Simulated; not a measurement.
# Charge state −2 of S_i (6-fold void) in SrAl2S4 (Cccm)

Aim: the structure, spin and electronic states of S_i (6-fold void) in SrAl2S4 (Cccm) with charge −2. The model is a cell of 56 host atoms with 1 S put in.

Program: an electronic-structure code. Level of theory: plane-wave PAW DFT, PBEsol; relaxation and single points of a defect supercell at fixed charge in a uniform background. Results are calculated unless marked as measured.

### Step 1. The starting structure

The cell holds 57 atoms: 8 Sr, 16 Al and 33 S. Its edges and angles: a = 14.695 Å, b = 11.978 Å, c = 11.937 Å, α = 75.8°, β = 52.2°, γ = 52.0°. It derives from SrAl2S4 (space group Cccm). Nearest the centre at fractional (0.111, 0.111, 0.889): S57 at 0.00 Å, S30 at 2.94 Å, S27 at 2.94 Å, Sr3 at 2.97 Å, Sr2 at 2.97 Å, S46 at 3.04 Å, S45 at 3.04 Å, S44 at 3.21 Å. The cell carries charge −2.

Screening for the image-charge correction: ε∞ = (5.15, 4.65, 4.64), ε0 = (9.32, 8.46, 7.92), from a response run on this crystal (DFPT, PBEsol) at that run's own cell.

The cell's shortest repeat is 11.8 Å.

### Step 2. Relaxing the atoms, PBEsol

Random displacements of about 0.05 Å break the site symmetry at the start, so that the relaxation can reach a distorted minimum if there is one. Forces are taken at one point at (¼, ¼, ¼). The cell holds 2 electrons more than the neutral one, with a uniform background that keeps it neutral on the whole.

qm2.relax/input.yaml

```yaml
crystal:
  lattice:
    - [0.0, 10.36681709, 10.41477452]
    - [5.91708563, 0.0, 10.41477452]
    - [5.91708563, 10.36681709, 0.0]
  atoms:
    - { symbol: Sr, position: [0.375, 0.875, 0.125] }
    - { symbol: Sr, position: [0.375, 0.875, 0.625] }
    - { symbol: Sr, position: [0.875, 0.375, 0.125] }
    - { symbol: Sr, position: [0.875, 0.375, 0.625] }
    - { symbol: Sr, position: [0.125, 0.625, 0.375] }
    - { symbol: Sr, position: [0.125, 0.625, 0.875] }
    - { symbol: Sr, position: [0.625, 0.125, 0.375] }
    - { symbol: Sr, position: [0.625, 0.125, 0.875] }
    - { symbol: Al, position: [0.11860939, 0.88139061, 0.11981368] }
    - { symbol: Al, position: [0.11860939, 0.88139061, 0.61981368] }
    - { symbol: Al, position: [0.61860939, 0.38139061, 0.11981368] }
    - { symbol: Al, position: [0.61860939, 0.38139061, 0.61981368] }
    - { symbol: Al, position: [0.38139061, 0.61860939, 0.38018632] }
    - { symbol: Al, position: [0.38139061, 0.61860939, 0.88018632] }
    - { symbol: Al, position: [0.88139061, 0.11860939, 0.38018632] }
    - { symbol: Al, position: [0.88139061, 0.11860939, 0.88018632] }
    - { symbol: Al, position: [0.36981368, 0.13018632, 0.36860939] }
    - { symbol: Al, position: [0.36981368, 0.13018632, 0.86860939] }
    - { symbol: Al, position: [0.86981368, 0.63018632, 0.36860939] }
    - { symbol: Al, position: [0.86981368, 0.63018632, 0.86860939] }
    - { symbol: Al, position: [0.13018632, 0.36981368, 0.13139061] }
    - { symbol: Al, position: [0.13018632, 0.36981368, 0.63139061] }
    - { symbol: Al, position: [0.63018632, 0.86981368, 0.13139061] }
    - { symbol: Al, position: [0.63018632, 0.86981368, 0.63139061] }
    - { symbol: S, position: [0.32363615, 0.67636385, 0.09106717] }
    - { symbol: S, position: [0.32363615, 0.67636385, 0.59106717] }
    - { symbol: S, position: [0.82363615, 0.17636385, 0.09106717] }
    - { symbol: S, position: [0.82363615, 0.17636385, 0.59106717] }
    - { symbol: S, position: [0.17636385, 0.82363615, 0.40893283] }
    - { symbol: S, position: [0.17636385, 0.82363615, 0.90893283] }
    - { symbol: S, position: [0.67636385, 0.32363615, 0.40893283] }
    - { symbol: S, position: [0.67636385, 0.32363615, 0.90893283] }
    - { symbol: S, position: [0.34106717, 0.15893283, 0.07363615] }
    - { symbol: S, position: [0.34106717, 0.15893283, 0.57363615] }
    - { symbol: S, position: [0.84106717, 0.65893283, 0.07363615] }
    - { symbol: S, position: [0.84106717, 0.65893283, 0.57363615] }
    - { symbol: S, position: [0.15893283, 0.34106717, 0.42636385] }
    - { symbol: S, position: [0.15893283, 0.34106717, 0.92636385] }
    - { symbol: S, position: [0.65893283, 0.84106717, 0.42636385] }
    - { symbol: S, position: [0.65893283, 0.84106717, 0.92636385] }
    - { symbol: S, position: [0.41743096, 0.91743096, 0.33256904] }
    - { symbol: S, position: [0.41743096, 0.91743096, 0.83256904] }
    - { symbol: S, position: [0.91743096, 0.41743096, 0.33256904] }
    - { symbol: S, position: [0.91743096, 0.41743096, 0.83256904] }
    - { symbol: S, position: [0.08256904, 0.08256904, 0.16743096] }
    - { symbol: S, position: [0.08256904, 0.08256904, 0.66743096] }
    - { symbol: S, position: [0.58256904, 0.58256904, 0.16743096] }
    - { symbol: S, position: [0.58256904, 0.58256904, 0.66743096] }
    - { symbol: S, position: [0.08256904, 0.58256904, 0.16743096] }
    - { symbol: S, position: [0.08256904, 0.58256904, 0.66743096] }
    - { symbol: S, position: [0.58256904, 0.08256904, 0.16743096] }
    - { symbol: S, position: [0.58256904, 0.08256904, 0.66743096] }
    - { symbol: S, position: [0.41743096, 0.41743096, 0.33256904] }
    - { symbol: S, position: [0.41743096, 0.41743096, 0.83256904] }
    - { symbol: S, position: [0.91743096, 0.91743096, 0.33256904] }
    - { symbol: S, position: [0.91743096, 0.91743096, 0.83256904] }
    - { symbol: S, position: [0.110877, 0.110877, 0.889123] }
  host:
    repeats: [1, 1, 1]
    atoms:
      - { symbol: Sr, position: [0.375, 0.875, 0.125] }
      - { symbol: Sr, position: [0.375, 0.875, 0.625] }
      # ... 54 more atoms of the perfect host
total_charge: -2
basis:
  ecutwfc: 420
  xc_grid: 2
hamiltonian:
  xc: pbesol
kpoints:
  mp_grid: { grid: [1, 1, 1], shift: [0.25, 0.25, 0.25] }
scf:
  occupations: { method: fixed }
  max_iter: 100
output:
  forces: true
  charged_corrections:
    epsilon: [5.15, 4.65, 4.64]
    static_epsilon: [9.32, 8.46, 7.92]
    defect_position: [0.110877, 0.110877, 0.889123]
relax:
  f_tol: 0.02
  max_steps: 80
  random_displacement: { amplitude: 0.05, seed: 674 }
checkpoint:
  write: "../qm2.relax.run"
  compress: false
  write_wavefunctions: true
  write_every: 100000
```

Started as:

```bash
$ dft run input.yaml --threads 4 --pin off --max-ram 7536MiB --backend cpu --events-out ev --progress --plain --runs-dir out
```

Numbers of over 12 decimals in the logs are rounded to 6 here.

The program printed:

```text
[... repeated set-up lines and file paths are left out, and long positions are rounded to six places ...]
Engine: dft, aarch64-unknown-linux-gnu
Pseudopotentials: kind: paw
Pseudopotential: Sr, paw, valence charge 10, recommended cutoff 420 eV (normal), Sr.paw
Pseudopotential: Al, paw, valence charge 3, recommended cutoff 420 eV (normal), Al.paw
Pseudopotential: S, paw, valence charge 6, recommended cutoff 420 eV (normal), S.paw
Functional definition: PBEsol
  exchange = pbesol_x
  correlation = pbesol_c
Crystal: 57 atoms, lattice volume = 1277.713 Å³
Basis set: ecut = 420 eV, 24919 PW (Γ), exchange–correlation on 200×162×160 points (8 copies of the dense FFT grid, shifted against one another)
Bands: 221, of which v1, the nominal top of the filled ones, is band 164 counted from 1 (163 counted from 0)
Symmetry: 1 space group operations
k-points: 1
Non-local potential: Sr, projectors of the file, l = 0: 3, l = 1: 2, l = 2: 2
Non-local potential: Al, projectors of the file, l = 0: 2, l = 1: 2, l = 2: 1
Non-local potential: S, projectors of the file, l = 0: 2, l = 1: 2, l = 2: 2
PAW form: soft (Blöchl's): semilocal exchange-correlation on the pseudo side does not see the compensation charge
PAW frozen core: Sr, regenerated for the run's functional, and the local potential with it (the file was generated under x = pbe(κ = 0.804, μ = 0.219515), c = pbe(β = 0.066725))
PAW frozen core: Al, regenerated for the run's functional, and the local potential with it (the file was generated under x = pbe(κ = 0.804, μ = 0.219515), c = pbe(β = 0.066725))
PAW frozen core: S, regenerated for the run's functional, and the local potential with it (the file was generated under x = pbe(κ = 0.804, μ = 0.219515), c = pbe(β = 0.066725))
PAW one-centre angular grid: Sr, 110 points (default); XC on 64 Gauss nodes
PAW one-centre angular grid: Al, 110 points (default); XC on 64 Gauss nodes
PAW one-centre angular grid: S, 110 points (default); XC on 64 Gauss nodes
Initial density: superposition of atomic densities (neutral atoms scaled as one to the charged cell's electrons: chi_scale 0, normalization atom), corrected by the library's trained network
Initial wavefunctions: pseudopotential atomic-orbital guess
Functional: x = pbesol(κ = 0.804, μ = 0.123457), c = pbesol(β = 0.046)
SCF iter   1: F=—  HF=-65598.878180 eV  |F-HF|=—  |Δ(HF+E_count)|=         —  Δρ=9.08e-3  dr2=3.24e0  ethr=1.77e-3  ⟨swp⟩=8.0  Hψ=761  notcnv=0  defer=52
preconditioner: auto → Resta (q_TF=auto, 2.175 Å⁻¹)  ε∞=3.6  [insulator: Δε(μ)=2.086 eV  Ē_g=11.424 eV  n_scr=192 (ndim 8)  ℏωp=18.3 eV  f_vac=0.033  ε∞_Penn≈3.6]
SCF iter   2: F=—  HF=-65598.108167 eV  |F-HF|=—  |Δ(HF+E_count)|=   7.70e-1  Δρ=3.80e-3  dr2=2.67e-1  ethr=9.89e-4  ⟨swp⟩=3.0  Hψ=338  notcnv=0  defer=54
SCF iter   3: F=—  HF=-65598.040854 eV  |F-HF|=—  |Δ(HF+E_count)|=   6.73e-2  Δρ=1.61e-3  dr2=5.93e-2  ethr=8.13e-5  ⟨swp⟩=2.0  Hψ=331  notcnv=0  defer=55
SCF iter   4: F=—  HF=-65598.028891 eV  |F-HF|=—  |Δ(HF+E_count)|=   1.20e-2  Δρ=4.91e-4  dr2=4.78e-3  ethr=1.81e-5  ⟨swp⟩=4.0  Hψ=322  notcnv=0  defer=55
SCF iter   5: F=—  HF=-65598.030522 eV  |F-HF|=—  |Δ(HF+E_count)|=   1.63e-3  Δρ=1.13e-4  dr2=3.21e-4  ethr=1.46e-6  ⟨swp⟩=2.0  Hψ=323  notcnv=0  defer=55
SCF iter   6: F=—  HF=-65598.030813 eV  |F-HF|=—  |Δ(HF+E_count)|=   2.91e-4  Δρ=3.90e-5  dr2=5.34e-5  ethr=9.80e-8  ⟨swp⟩=3.0  Hψ=272  notcnv=0  defer=55
SCF iter   7: F=—  HF=-65598.030886 eV  |F-HF|=—  |Δ(HF+E_count)|=   7.30e-5  Δρ=1.75e-5  dr2=1.28e-5  ethr=3.05e-9  ⟨swp⟩=6.0  Hψ=777  notcnv=0
SCF iter   8: F=-65598.030902 eV  HF=-65598.030901 eV  |F-HF|=1.08e-6  |Δ(HF+E_count)|=   1.56e-5  Δρ=6.35e-6  dr2=1.09e-6  ethr=3.05e-9  ⟨swp⟩=5.0  Hψ=692  notcnv=0
SCF 1 converged in 8 iterations: F = -65598.030902 eV  dr2 = 1.09e-6
  greatest PAW one-centre occupation: 0.986 electrons in one spin orbital (limit 2), on the Sr atom at site 5 (counted from 0), in its partial waves of l = 0
relax step   1: F+E_penalty+E_count = -65598.03090249 eV  Δ(F+E_penalty+E_count) = +0.000e0 eV  max|allowed force component| = 1.288e0 eV/Å  Δτ_max = 0.0000 Å  (8 SCF iters, dr2 threshold 1.00e-5 eV, accepted)
[... the SCF cycles and remarks between the steps are left out from here to the last step ...]
relax step   2: F+E_penalty+E_count = -65599.29416898 eV  Δ(F+E_penalty+E_count) = -1.263e0 eV  max|allowed force component| = 5.307e-1 eV/Å  Δτ_max = 0.1975 Å  (6 SCF iters, dr2 threshold 1.00e-4 eV, accepted)
relax step   3: F+E_penalty+E_count = -65599.73821419 eV  Δ(F+E_penalty+E_count) = -4.440e-1 eV  max|allowed force component| = 3.795e-1 eV/Å  Δτ_max = 0.2000 Å  (6 SCF iters, dr2 threshold 1.76e-5 eV, accepted)
relax step   4: F+E_penalty+E_count = -65600.06922152 eV  Δ(F+E_penalty+E_count) = -3.310e-1 eV  max|allowed force component| = 6.796e-1 eV/Å  Δτ_max = 0.1950 Å  (6 SCF iters, dr2 threshold 2.45e-5 eV, accepted)
relax step   5: F+E_penalty+E_count = -65600.31557935 eV  Δ(F+E_penalty+E_count) = -2.464e-1 eV  max|allowed force component| = 5.582e-1 eV/Å  Δτ_max = 0.2000 Å  (5 SCF iters, dr2 threshold 1.00e-4 eV, accepted)
relax step   6: F+E_penalty+E_count = -65600.55975242 eV  Δ(F+E_penalty+E_count) = -2.442e-1 eV  max|allowed force component| = 4.424e-1 eV/Å  Δτ_max = 0.1948 Å  (5 SCF iters, dr2 threshold 1.00e-4 eV, accepted)
relax step   7: F+E_penalty+E_count = -65600.65631371 eV  Δ(F+E_penalty+E_count) = -9.656e-2 eV  max|allowed force component| = 2.506e-1 eV/Å  Δτ_max = 0.2000 Å  (6 SCF iters, dr2 threshold 1.00e-4 eV, accepted)
relax step   8: F+E_penalty+E_count = -65600.73381078 eV  Δ(F+E_penalty+E_count) = -7.750e-2 eV  max|allowed force component| = 1.739e-1 eV/Å  Δτ_max = 0.1341 Å  (5 SCF iters, dr2 threshold 2.01e-5 eV, accepted)
relax step   9: F+E_penalty+E_count = -65600.74582391 eV  Δ(F+E_penalty+E_count) = -1.201e-2 eV  max|allowed force component| = 1.009e-1 eV/Å  Δτ_max = 0.0344 Å  (5 SCF iters, dr2 threshold 9.71e-6 eV, accepted)
relax step  10: F+E_penalty+E_count = -65600.74908837 eV  Δ(F+E_penalty+E_count) = -3.264e-3 eV  max|allowed force component| = 2.199e-2 eV/Å  Δτ_max = 0.0167 Å  (4 SCF iters, dr2 threshold 3.43e-6 eV, accepted)
relax step  11: F+E_penalty+E_count = -65600.74814363 eV  Δ(F+E_penalty+E_count) = +9.447e-4 eV  max|allowed force component| = 3.799e-2 eV/Å  Δτ_max = 0.0202 Å  (6 SCF iters, rejected (line search))
SCF iter   1: F=—  HF=-65600.748894 eV  |F-HF|=—  |Δ(HF+E_count)|=         —  Δρ=3.43e-4  dr2=1.23e-3  ethr=4.23e-6  ⟨swp⟩=6.0  Hψ=417  notcnv=0  defer=55
SCF iter   2: F=—  HF=-65600.748729 eV  |F-HF|=—  |Δ(HF+E_count)|=   1.65e-4  Δρ=1.90e-4  dr2=3.76e-4  ethr=3.76e-7  ⟨swp⟩=1.0  Hψ=229  notcnv=0  defer=55
SCF iter   3: F=—  HF=-65600.748670 eV  |F-HF|=—  |Δ(HF+E_count)|=   5.92e-5  Δρ=1.92e-5  dr2=4.54e-6  ethr=1.15e-7  ⟨swp⟩=2.0  Hψ=297  notcnv=0  defer=54
SCF iter   4: F=—  HF=-65600.749715 eV  |F-HF|=—  |Δ(HF+E_count)|=   1.04e-3  Δρ=5.93e-6  dr2=5.23e-7  ethr=1.38e-9  ⟨swp⟩=2.0  Hψ=331  notcnv=0  defer=52
SCF iter   5: F=-65600.749715 eV  HF=-65600.749715 eV  |F-HF|=2.02e-8  |Δ(HF+E_count)|=   2.12e-7  Δρ=1.65e-6  dr2=5.53e-8  ethr=3.05e-11  ⟨swp⟩=5.0  Hψ=784  notcnv=0
SCF 12 converged in 5 iterations: F = -65600.749715 eV  dr2 = 5.53e-8
relax step  12: F+E_penalty+E_count = -65600.74971493 eV  Δ(F+E_penalty+E_count) = -6.266e-4 eV  max|allowed force component| = 8.789e-3 eV/Å  Δτ_max = 0.0078 Å  (5 SCF iters, accepted)
NSCF: frozen V_eff on 1 k-points
the band table was solved once a step of the walk had ended and its energy, with any forces and stress, was formed, with the checks that follow a solve (1211 applications of the Hamiltonian). They found nothing against the state; [...]
SCF converged after 5 iterations
Free energy (F): -65600.749715 eV
Harris-Foulkes:  -65600.749715 eV  (|F-HF|=2.02e-8)
Internal energy: -65600.749715 eV  (E = F + TS)
E sigma→0 (E₀):  -65600.749715 eV
Fermi energy:    5.292325 eV
--- Per-component energies (eV) ---
  E_band       = -914.999688
  E_kinetic    = 5926.996275
  E_local      = -10342.493009  (includes V_loc(G=0)·N_el)
  E_nonlocal   = 2735.017150
  E_hartree    = 3011.950737
  E_xc         = -5220.708073
  E_vxc        = -4700.452774  (∫ρ·V_xc dr)
  E_paw        = -47712.724802  (= ΣΔE_a)
  E_vpaw       = -557.968260  (= ΣTr[D̂ρ^β])
  E_aug_tail   = 0.000001  (compensation charges beyond the density's cutoff)
  E_ewald      = -14002.213327
  E_core_change = 3.425331  (= ΣΔE_core)
  E_smearing   = -0.000000  (= −TS)
  E_closure    = -0.000000  (closes the sum)
  E_deformation_potential = -24.938749  (in the stress; not in F)
  Σ components = -65600.749715   (vs F -65600.749715, Δ=0.00e0)
--- Forces (eV/Å), atoms counted from 1 ---
  atom   1  Sr    -0.00002123     0.00055392     0.00012969
  atom   2  Sr    -0.00006034    -0.00060748    -0.00013011
  atom   3  Sr     0.00098060     0.00086837    -0.00026250
  [... 12 atoms left out ...]
  atom  16  Al    -0.00535239     0.00878995     0.00536186
  [... 10 atoms left out ...]
  atom  27  S     -0.00021234    -0.00409939    -0.00085586
  [... 2 atoms left out ...]
  atom  30  S      0.00066577    -0.00228212     0.00127447
  [... 11 atoms left out ...]
  atom  42  S      0.00032712     0.00020553     0.00000016
  [... 1 atom left out ...]
  atom  44  S     -0.00263199     0.00248469     0.00003307
  atom  45  S     -0.00055337     0.00182173     0.00116596
  atom  46  S      0.00415018     0.00094724     0.00338801
  [... 10 atoms left out ...]
  atom  57  S     -0.00559668    -0.00048378    -0.00045521
  max |Σ_I F_I| component: 9.58e-5 eV/Å
--- Charged-cell corrections in eV (Makov–Payne, q = -2.000 e, ε = [9.320, 8.460, 7.920]) ---
  F (periodic)     = -65600.749715  (uncorrected; the corrections below are reported, never added to it)
  E_corr1          = +0.892876  (monopole, q²α_M/2ε̄L, of the cell on which ε is isotropic)
  F Makov-Payne    = -65599.856839  (F + E_corr1; no measured alignment; for a localised charge, not one spread in a band: unchecked)
  no potential alignment in this run, which stands beside a crystal: run the host's input off dft write-host-input, and read the two finished runs by dft place-levels (neither reads a slab, a wire or a sheet, whose cell leaves a vacuum)
--- Band table (eV) ---
  k-point 0: bands = ["-28.9757", "-28.9754", "-28.8820", "-28.8699", [... 213 left out ...] "10.9186", "10.9390", "10.9751", "10.9917"]
--- Relaxed structure (12 steps of the walk, 11 accepted, 0 SCFs on fresh bases) ---
  F+E_penalty+E_count = -65600.74971493 eV   max|allowed force component| = 8.789e-3 eV/Å
  atoms:
    - { symbol: Sr, position: [0.369614, 0.880628, 0.132035] }
    - { symbol: Sr, position: [0.358016, 0.880598, 0.642245] }
    - { symbol: Sr, position: [0.880523, 0.358280, 0.118143] }
    [... 12 atoms left out ...]
    - { symbol: Al, position: [0.925670, 0.114931, 0.885336] }
    [... 10 atoms left out ...]
    - { symbol: S, position: [0.774674, 0.199516, 0.131493] }
    [... 2 atoms left out ...]
    - { symbol: S, position: [0.199583, 0.774900, 0.893458] }
    [... 11 atoms left out ...]
    - { symbol: S, position: [0.424261, 0.912869, 0.835400] }
    [... 1 atom left out ...]
    - { symbol: S, position: [0.911767, 0.425259, 0.826872] }
    - { symbol: S, position: [0.082127, 0.093926, 0.188042] }
    - { symbol: S, position: [0.094035, 0.081874, 0.634515] }
    [... 10 atoms left out ...]
    - { symbol: S, position: [0.087128, 0.087804, 0.912129] }
```

Elapsed: 1.9 min, on 4 threads of Arm Neoverse V1, shared host; peak memory 1.9 GiB.

The steps of the relaxation:

| step | energy less that of the first step (eV) | largest force component (eV/Å) |
| --- | --- | --- |
| 1 | 0.0000 | 1.2876 |
| 2 | -1.2633 | 0.5307 |
| 3 | -1.7073 | 0.3795 |
| 4 | -2.0383 | 0.6796 |
| 5 | -2.2847 | 0.5582 |
| 6 | -2.5289 | 0.4424 |
| 7 | -2.6254 | 0.2506 |
| 8 | -2.7029 | 0.1739 |
| 9 | -2.7149 | 0.1009 |
| 10 | -2.7182 | 0.0220 |
| 11 | -2.7172 | 0.0380 |
| 12 | -2.7188 | 0.0088 |

Relaxation step 11 was tried and not accepted.

The atoms that moved most (Å, from the sites as typed, ahead of the random displacement, the mean shift of all atoms taken out):

| atom | dx | dy | dz | length |
| --- | --- | --- | --- | --- |
| Al9 | -0.008 | -0.523 | 0.420 | 0.671 |
| Al16 | 0.011 | 0.517 | 0.421 | 0.667 |
| S57 | 0.001 | -0.004 | -0.489 | 0.489 |
| S27 | 0.378 | -0.084 | -0.270 | 0.472 |
| S30 | -0.378 | 0.084 | -0.267 | 0.471 |
| S56 | 0.156 | 0.298 | 0.194 | 0.389 |
| S55 | -0.151 | -0.299 | 0.195 | 0.388 |
| S46 | -0.197 | -0.218 | 0.111 | 0.314 |

The largest force component ends at 0.0088 eV/Å, within the tolerance of 0.02 eV/Å. The energy fell by 2.72 eV, counted from the randomly displaced start.

Neighbours of S57 at the end:

| atom | distance (Å) |
| --- | --- |
| Al16 | 2.401 |
| Al9 | 2.402 |
| Sr3 | 2.897 |
| Sr2 | 2.900 |
| S27 | 3.023 |
| S30 | 3.025 |
| S45 | 3.267 |
| S46 | 3.270 |

(Part 1 of 2 ends here.)

[Logs are printed without paths, hosts, clocks, repeated set-up lines and the standing remarks that a program may print on its own settings, such as how far it seeks lower states.]

[Hosts, paths, dates, database ids (printed as entryN), source tags and the programs' standing remarks are cut or masked in the printed files.]

[A defect's name tells the site on which it was built; relaxed atoms can leave that site.]

[For some hosts the program warned that the k-mesh of the response run may be too coarse for force constants and the static dielectric constant; such warnings are not shown here.]
